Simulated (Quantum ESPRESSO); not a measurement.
# ZrS2 (P-3m1): modes at Γ and the response to a field, part 3 of 4

Which modes does ZrS2 (P-3m1) have at the zone centre?

Quantum ESPRESSO 7.5; DFT LDA, scalar-relativistic, plane waves, PseudoDojo norm-conserving pseudopotentials.

So far. Step 2 (A probe with smearing): A gap of 0.95 eV opens on this mesh, so the crystal is taken as an insulator; the start stands at -4.6 GPa. Step 5 (Self-consistent run for the response): The cell stands at -0.011 GPa, close enough for phonons. The relaxed cell has a = 3.593, c = 5.635 Å (conventional setting).

## 6. Linear response at Γ

At q = 0 one unit cell holds all displacements; symmetry groups them into irreducible representations that are solved one by one. The response to a field gives ε∞ and the Born charges, which polar modes need.

File ph.in:

```
phonons
&INPUTPH
  prefix = 'x'
  outdir = './tmp'
  fildyn = 'g.dyn'
  tr2_ph = 1.0d-18
  epsil  = .true.
/
0.000000000000 0.000000000000 0.000000000000
```

Launch:

```bash
> OMP_NUM_THREADS=1 mpirun -n 4 ph.x -nk 4 -in ph.in > ph.out
```

The program printed:

```text
[banners, grids, parts of the stress and lines that vanish by symmetry left out]
[banner, memory and clock lines left out]
Program PHONON v.7.5

     ./tmp/x.save/

     IMPORTANT: XC functional enforced from input :
     Exchange-correlation= PW
                           (   1   4   0   0   0   0   0)
     Any further DFT definition will be discarded
     Please, verify this is what you really want

     G-vector sticks info

     Reading collected, re-writing distributed wavefunctions in ./tmp/

     Number and degeneracy of irreps per q-point
       N         xq(1)         xq(2)         xq(3)   N irreps
       1   0.000000000   0.000000000   0.000000000       6
        1   2   1   1   2   2

     Calculation of q =    0.0000000   0.0000000   0.0000000

     phonons

     bravais-lattice index     =            4
     lattice parameter (alat)  =       6.7900  a.u.
     unit-cell volume          =     425.1967 (a.u.)^3
     number of atoms/cell      =            3
     number of atomic types    =            2
     kinetic-energy cut-off    =      58.0000  Ry
     charge density cut-off    =     232.0000  Ry
     convergence threshold     =      1.0E-18
     beta                      =       0.7000
     number of iterations used =            4
     Exchange-correlation= PW
                           (   1   4   0   0   0   0   0)

     celldm(1)=    6.79004  celldm(2)=    0.00000  celldm(3)=    1.56835
     celldm(4)=    0.00000  celldm(5)=    0.00000  celldm(6)=    0.00000

     crystal axes: (cart. coord. in units of alat)
               a(1) = (  1.0000  0.0000  0.0000 )
               a(2) = ( -0.5000  0.8660  0.0000 )
               a(3) = (  0.0000  0.0000  1.5683 )

     reciprocal axes: (cart. coord. in units 2 pi/alat)
               b(1) = (  1.0000  0.5774 -0.0000 )
               b(2) = (  0.0000  1.1547  0.0000 )
               b(3) = (  0.0000 -0.0000  0.6376 )

     Atoms inside the unit cell:

     Cartesian axes

     site n.  atom      mass           positions (alat units)
        1  Zr     91.2240   tau(    1) = (    0.00000    0.00000    0.00000  )
        2  S      32.0600   tau(    2) = (    0.50000    0.28868    1.16402  )
        3  S      32.0600   tau(    3) = (   -0.00000    0.57735    0.40432  )

     Computing dynamical matrix for
                    q = (   0.0000000   0.0000000   0.0000000 )

     13 Sym.Ops. (with q -> -q+G )

     G cutoff =  270.9401  (  25467 G-vectors)     FFT grid: ( 36, 36, 54)
     number of k points=    43
                       cart. coord. in units 2pi/alat
        k(    1) = (   0.0000000   0.0000000   0.0000000), wk =   0.0061728
        k(    2) = (   0.0000000   0.0000000   0.1594037), wk =   0.0123457
        k(    3) = (   0.0000000   0.0000000  -0.3188074), wk =   0.0061728
        [... further k-points left out ...]

     PseudoPot. # 1 for Zr read from file:
     ./pseudo/Zr.upf
     Pseudo is Norm-conserving + core correction, Zval = 12.0
     Using radial grid of 1584 points,  6 beta functions with:
                l(1) =   0
                l(2) =   0
                l(3) =   1
                l(4) =   1
                l(5) =   2
                l(6) =   2

     PseudoPot. # 2 for S  read from file:
     ./pseudo/S.upf
     Pseudo is Norm-conserving + core correction, Zval =  6.0
     Using radial grid of 1132 points,  6 beta functions with:
                l(1) =   0
                l(2) =   0
                l(3) =   1
                l(4) =   1
                l(5) =   2
                l(6) =   2

     Mode symmetry, D_3d (-3m)  point group:

     Electric field:
     Dielectric constant
     Born effective charges as d Force / d E

     Atomic displacements:
     There are    6 irreducible representations

     Representation     1      1 modes -  To be done

     Representation     2      2 modes -  To be done

     Representation     3      1 modes -  To be done

     Representation     4      1 modes -  To be done

     Representation     5      2 modes -  To be done

     Representation     6      2 modes -  To be done

     Alpha used in Ewald sum =   2.2000

     Electric Fields Calculation

      iter #   1   av.it.:  10.1
      thresh= 1.000E-02 alpha_mix =  0.700 |ddv_scf|^2 =  7.395E-06

      iter #   2   av.it.:  15.5
      thresh= 2.719E-04 alpha_mix =  0.700 |ddv_scf|^2 =  1.878E-05

      iter #   3   av.it.:  12.5
      thresh= 4.333E-04 alpha_mix =  0.700 |ddv_scf|^2 =  2.199E-08

      iter #   4   av.it.:  16.6
      thresh= 1.483E-05 alpha_mix =  0.700 |ddv_scf|^2 =  5.660E-10

      iter #   5   av.it.:  16.4
      thresh= 2.379E-06 alpha_mix =  0.700 |ddv_scf|^2 =  1.397E-11

      iter #   6   av.it.:  16.6
      thresh= 3.738E-07 alpha_mix =  0.700 |ddv_scf|^2 =  9.662E-13

      iter #   7   av.it.:  15.4
      thresh= 9.830E-08 alpha_mix =  0.700 |ddv_scf|^2 =  3.342E-14

      iter #   8   av.it.:  15.7
      thresh= 1.828E-08 alpha_mix =  0.700 |ddv_scf|^2 =  3.198E-16

      iter #   9   av.it.:  17.1
      thresh= 1.788E-09 alpha_mix =  0.700 |ddv_scf|^2 =  4.921E-17

      iter #  10   av.it.:  16.4
      thresh= 7.015E-10 alpha_mix =  0.700 |ddv_scf|^2 =  6.285E-19

     End of electric fields calculation

          Dielectric constant in cartesian axis

          (      14.115070511      -0.000000000       0.000000000 )
          (      -0.000000000      14.115070511       0.000000000 )
          (       0.000000000      -0.000000000       7.693608013 )

          Effective charges (d Force / dE) in cartesian axis without acoustic sum rule applied (asr)

           atom    1  Zr    Mean Z*:        5.58139
      Ex  (        7.23583       -0.00000       -0.00000 )
      Ey  (        0.00000        7.23583        0.00000 )
      Ez  (        0.00000        0.00000        2.27252 )
           atom    2  S     Mean Z*:       -2.82130
      Ex  (       -3.66089        0.00000        0.00000 )
      Ey  (        0.00000       -3.66089       -0.00000 )
      Ez  (        0.00000        0.00000       -1.14212 )
           atom    3  S     Mean Z*:       -2.82130
      Ex  (       -3.66089        0.00000        0.00000 )
      Ey  (       -0.00000       -3.66089       -0.00000 )
      Ez  (        0.00000        0.00000       -1.14212 )

          Effective charges Sum: Mean:       -0.06121
             -0.08595       -0.00000        0.00000
              0.00000       -0.08595        0.00000
             -0.00000       -0.00000       -0.01172

          Effective charges (d Force / dE) in cartesian axis with asr applied:
           atom    1  Zr    Mean Z*:        5.60180
      E*x (        7.26448       -0.00000       -0.00000 )
      E*y (        0.00000        7.26448        0.00000 )
      E*z (        0.00000       -0.00000        2.27642 )
           atom    2  S     Mean Z*:       -2.80090
      E*x (       -3.63224        0.00000        0.00000 )
      E*y (        0.00000       -3.63224       -0.00000 )
      E*z (        0.00000        0.00000       -1.13821 )
           atom    3  S     Mean Z*:       -2.80090
      E*x (       -3.63224        0.00000        0.00000 )
      E*y (       -0.00000       -3.63224       -0.00000 )
      E*z (        0.00000        0.00000       -1.13821 )

     Representation #   1 mode #   1

     Self-consistent Calculation

      iter #   1   av.it.:   9.0
      thresh= 1.000E-02 alpha_mix =  0.700 |ddv_scf|^2 =  4.326E-05

      iter #   2   av.it.:  14.7
      thresh= 6.577E-04 alpha_mix =  0.700 |ddv_scf|^2 =  1.849E-04

      iter #   3   av.it.:  13.5
      thresh= 1.360E-03 alpha_mix =  0.700 |ddv_scf|^2 =  7.097E-07

      iter #   4   av.it.:  14.2
      thresh= 8.424E-05 alpha_mix =  0.700 |ddv_scf|^2 =  1.256E-09

[...]
End of self-consistent calculation

     Convergence has been achieved

     Representation #   2 modes #   2   3

     Self-consistent Calculation

[...]
End of self-consistent calculation

     Convergence has been achieved

     Representation #   3 mode #   4

     Self-consistent Calculation

[...]
End of self-consistent calculation

     Convergence has been achieved

     Representation #   4 mode #   5

     Self-consistent Calculation

[...]
End of self-consistent calculation

     Convergence has been achieved

     Representation #   5 modes #   6   7

     Self-consistent Calculation

[...]
End of self-consistent calculation

     Convergence has been achieved

     Representation #   6 modes #   8   9

     Self-consistent Calculation

[...]
iter #   2   av.it.:  16.2
      thresh= 1.236E-04 alpha_mix =  0.700 |ddv_scf|^2 =  2.086E-07

      iter #   3   av.it.:  16.2
      thresh= 4.568E-05 alpha_mix =  0.700 |ddv_scf|^2 =  1.286E-09

      iter #   4   av.it.:  16.2
      thresh= 3.587E-06 alpha_mix =  0.700 |ddv_scf|^2 =  4.284E-11

      iter #   5   av.it.:  16.1
      thresh= 6.545E-07 alpha_mix =  0.700 |ddv_scf|^2 =  5.971E-13

      iter #   6   av.it.:  16.4
      thresh= 7.727E-08 alpha_mix =  0.700 |ddv_scf|^2 =  2.044E-15

      iter #   7   av.it.:  16.5
      thresh= 4.521E-09 alpha_mix =  0.700 |ddv_scf|^2 =  1.981E-17

      iter #   8   av.it.:  16.5
      thresh= 4.450E-10 alpha_mix =  0.700 |ddv_scf|^2 =  5.754E-19

     End of self-consistent calculation

     Convergence has been achieved

     Number of q in the star =    1
     List of q in the star:
          1   0.000000000   0.000000000   0.000000000

          Dielectric constant in cartesian axis

          (      14.115070511      -0.000000000       0.000000000 )
          (      -0.000000000      14.115070511       0.000000000 )
          (       0.000000000      -0.000000000       7.693608013 )

          Effective charges (d Force / dE) in cartesian axis without acoustic sum rule applied (asr)

           atom    1  Zr    Mean Z*:        5.58139
      Ex  (        7.23583       -0.00000       -0.00000 )
      Ey  (        0.00000        7.23583        0.00000 )
      Ez  (        0.00000        0.00000        2.27252 )
           atom    2  S     Mean Z*:       -2.82130
      Ex  (       -3.66089        0.00000        0.00000 )
      Ey  (        0.00000       -3.66089       -0.00000 )
      Ez  (        0.00000        0.00000       -1.14212 )
           atom    3  S     Mean Z*:       -2.82130
      Ex  (       -3.66089        0.00000        0.00000 )
      Ey  (       -0.00000       -3.66089       -0.00000 )
      Ez  (        0.00000        0.00000       -1.14212 )

          Effective charges Sum: Mean:       -0.06121
             -0.08595       -0.00000        0.00000
              0.00000       -0.08595        0.00000
             -0.00000       -0.00000       -0.01172

          Effective charges (d Force / dE) in cartesian axis with asr applied:
           atom    1  Zr    Mean Z*:        5.60180
      E*x (        7.26448       -0.00000       -0.00000 )
      E*y (        0.00000        7.26448        0.00000 )
      E*z (        0.00000       -0.00000        2.27642 )
           atom    2  S     Mean Z*:       -2.80090
      E*x (       -3.63224        0.00000        0.00000 )
      E*y (        0.00000       -3.63224       -0.00000 )
      E*z (        0.00000        0.00000       -1.13821 )
           atom    3  S     Mean Z*:       -2.80090
      E*x (       -3.63224        0.00000        0.00000 )
      E*y (       -0.00000       -3.63224       -0.00000 )
      E*z (        0.00000        0.00000       -1.13821 )

     Diagonalizing the dynamical matrix

     q = (    0.000000000   0.000000000   0.000000000 )

 **************************************************************************
     freq (    1) =      -0.021821 [THz] =      -0.727854 [cm-1]
     freq (    2) =      -0.021821 [THz] =      -0.727854 [cm-1]
     freq (    3) =      -0.019913 [THz] =      -0.664237 [cm-1]
     freq (    4) =       4.925779 [THz] =     164.306294 [cm-1]
     freq (    5) =       4.925779 [THz] =     164.306294 [cm-1]
     freq (    6) =       7.665788 [THz] =     255.703157 [cm-1]
     freq (    7) =       7.665788 [THz] =     255.703157 [cm-1]
     freq (    8) =       9.655080 [THz] =     322.058789 [cm-1]
     freq (    9) =       9.794238 [THz] =     326.700607 [cm-1]
 **************************************************************************

     Mode symmetry, D_3d (-3m)  point group:

     freq (   1-   2) =         -0.7  [cm-1]   --> E_u  L_3'       I
     freq (   3-   3) =         -0.7  [cm-1]   --> A_2u L_2'       I
     freq (   4-   5) =        164.3  [cm-1]   --> E_u  L_3'       I
     freq (   6-   7) =        255.7  [cm-1]   --> E_g  L_3        R
     freq (   8-   8) =        322.1  [cm-1]   --> A_1g L_1        R
     freq (   9-   9) =        326.7  [cm-1]   --> A_2u L_2'       I
```

Elapsed: 5.8 min, on 4 MPI ranks of Arm Neoverse V2, shared host.

This step gave:

* miss of the charge sum rule: 0.08595 e
* largest acoustic frequency at the zone centre before the sum rule: -0.73 cm⁻¹
* highest optical zone-centre mode (no LO-TO term): 326.7 cm⁻¹
* lowest optical zone-centre mode: 164.3 cm⁻¹
* mean high-frequency dielectric constant: 11.97
* largest Born charge in size (third of the trace): 5.581 e

Born charge (rows field, columns displacement), before the sum rule (e), principal values of the symmetric part by kind of site:

```
atom  atoms with these values    low  middle   high   mean
 Zr1                        1   2.27    7.24   7.24   5.58
  S2                        2  -3.66   -3.66  -1.14  -2.82
```

In full for S2:

```
-3.66  0.00  0.00
 0.00 -3.66  0.00
 0.00  0.00 -1.14
```

High-frequency dielectric tensor:

```
14.12  0.00  0.00
 0.00 14.12  0.00
 0.00  0.00  7.69
```

The acoustic modes at Γ come out as far as 0.7 cm⁻¹ from zero, where they should vanish, a small numerical error; the Born charges miss their sum rule by 0.086 e, too much: mesh or cutoff is short for the field response.

## 7. Modes with the sum rule

A rigid shift of the crystal must cost nothing, but grids and finite bases break this; the acoustic sum rule is imposed before the matrix is diagonalised again. With Born charges the intensities follow, and the static dielectric tensor.

File dynmat.in:

```
&INPUT
  fildyn = 'g.dyn'
  asr    = 'crystal'
  fileig = 'dynmat.eig'
  lperm  = .true.
/
```

Launch:

```bash
> dynmat.x -in dynmat.in > dynmat.out
```

The program printed:

```text
[banner, memory and clock lines left out]
Program DYNMAT v.7.5

     Reading Dynamical Matrix from file g.dyn
     ...Force constants read
     ...epsilon and Z* read
     Acoustic Sum Rule: || Z*(ASR) - Z*(orig)|| =    7.050258E-02
     Acoustic Sum Rule: ||dyn(ASR) - dyn(orig)||=    9.458719E-06
     A direction for q was not specified:TO-LO splitting will be absent

     Polarizability (A^3 units)
     multiply by 0.214675 for Clausius-Mossotti correction
        65.758831   -0.000000    0.000000
        -0.000000   65.758831   -0.000000
         0.000000    0.000000   33.561683

     IR activities are in (D/A)^2/amu units

# mode   [cm-1]    [THz]      IR
    1     -0.00   -0.0000    0.0000
    2      0.00    0.0000    0.0000
    3      0.00    0.0000    0.0000
    4    164.30    4.9257   32.3348
    5    164.30    4.9257   32.3348
    6    255.70    7.6658    0.0000
    7    255.70    7.6658    0.0000
    8    322.06    9.6551    0.0000
    9    326.70    9.7942    3.1752

Electronic dielectric permittivity tensor (relative, adimensional)
        14.115071   -0.000000    0.000000
        -0.000000   14.115071   -0.000000
         0.000000    0.000000    7.693608

 ... with zone-center polar mode contributions
        54.659767    0.000000   -0.000000
         0.000000   54.659767    0.000000
        -0.000000    0.000000    8.700606

[end of the log left out, with the tail of the file of modes that dynmat.x writes under the same name]
```

Elapsed: 0.47 s, on 1 thread.

Read from the output:

* mean static dielectric constant: 39.34

Unit eigenvectors of the mass-weighted matrix after the sum rule; no LO-TO term. Modes at Γ, with each element's share of the kinetic energy:

```
mode  frequency (cm⁻¹)  symmetry  Zr %  S %
   1               0.0  acoustic    59   41
   2               0.0  acoustic    59   41
   3               0.0  acoustic    59   41
   4             164.3        Eu    41   59
   5             164.3        Eu    41   59
   6             255.7        Eg     0  100
   7             255.7        Eg     0  100
   8             322.1       A1g     0  100
   9             326.7       A2u    41   59
```

Displacements in mode 5 (164.3 cm⁻¹), the largest set to 1:
```
Zr1  0.70 -0.43  0.00
S2  -1.00  0.61  0.00
S3  -1.00  0.61  0.00
```

Displacements in mode 9 (326.7 cm⁻¹), the largest set to 1:
```
Zr1  0.00  0.00  0.70
S2   0.00  0.00 -1.00
S3   0.00  0.00 -1.00
```

Degenerate modes summed, no LO-TO term. Infrared lines, with heights relative to the strongest:

```
position (cm⁻¹)  lines merged  label  IR intensity, relative
            164             2     Eu                     100
            256             2     Eg                     0.0
            322             1    A1g                     0.0
            327             1    A2u                     4.9
```

Static dielectric tensor (ions relaxed, fixed cell):

```
54.66  0.00  0.00
 0.00 54.66  0.00
 0.00  0.00  8.70
```

The rule moves no optical mode by more than 0.1 cm⁻¹.

## 8. The LO-TO splitting (1 0 0)

A longitudinal polar mode sets up a macroscopic field that stiffens it; the term hangs on the direction from which q goes to zero.

File dynmat.in:

```
&INPUT
  fildyn = 'g.dyn'
  asr    = 'crystal'
  fileig = 'dynmat.eig'
  q(1)   = 1.0
  q(2)   = 0.0
  q(3)   = 0.0
/
```

Launch:

```bash
> dynmat.x -in dynmat.in > dynmat.out
```

The program printed:

```text
[banner, memory and clock lines left out]
Program DYNMAT v.7.5

     Reading Dynamical Matrix from file g.dyn
     ...Force constants read
     ...epsilon and Z* read
     Acoustic Sum Rule: || Z*(ASR) - Z*(orig)|| =    7.050258E-02
     Acoustic Sum Rule: ||dyn(ASR) - dyn(orig)||=    9.458719E-06

     Polarizability (A^3 units)
     multiply by 0.214675 for Clausius-Mossotti correction
        65.758831   -0.000000    0.000000
        -0.000000   65.758831   -0.000000
         0.000000    0.000000   33.561683

     IR activities are in (D/A)^2/amu units

# mode   [cm-1]    [THz]      IR
    1     -0.00   -0.0000    0.0000
    2     -0.00   -0.0000    0.0000
    3      0.00    0.0000    0.0000
    4    164.30    4.9257   32.3348
    5    255.70    7.6658    0.0000
    6    255.70    7.6658    0.0000
    7    322.06    9.6551    0.0000
    8    323.33    9.6931   32.3348
    9    326.70    9.7942    3.1752

[end of the log left out, with the tail of the file of modes that dynmat.x writes under the same name]
```

Elapsed: 0.47 s, on 1 thread.

This step gave:

```yaml
highest_mode_moved_by_the_lo_to_term: 323.3 cm⁻¹
```

Zone-centre frequencies as printed; negative means imaginary. Modes:

```
mode  frequency (cm⁻¹)
   1                 0
   2                 0
   3                 0
   4             164.3
   5             255.7
   6             255.7
   7             322.1
   8             323.3
   9             326.7
```

The field moves one mode, from 164 to 323 cm⁻¹; the others stay.

(Continued in part 4 of 4.)

[Host names and launcher messages were left out of these logs when they were recorded.]

[Logs are printed without paths, hosts, clocks, repeated set-up lines and the standing remarks that a program may print on its own settings, such as how far it seeks lower states.]

[Hosts, paths, dates, database ids (printed as entryN), source tags and the programs' standing remarks are cut or masked in the printed files.]
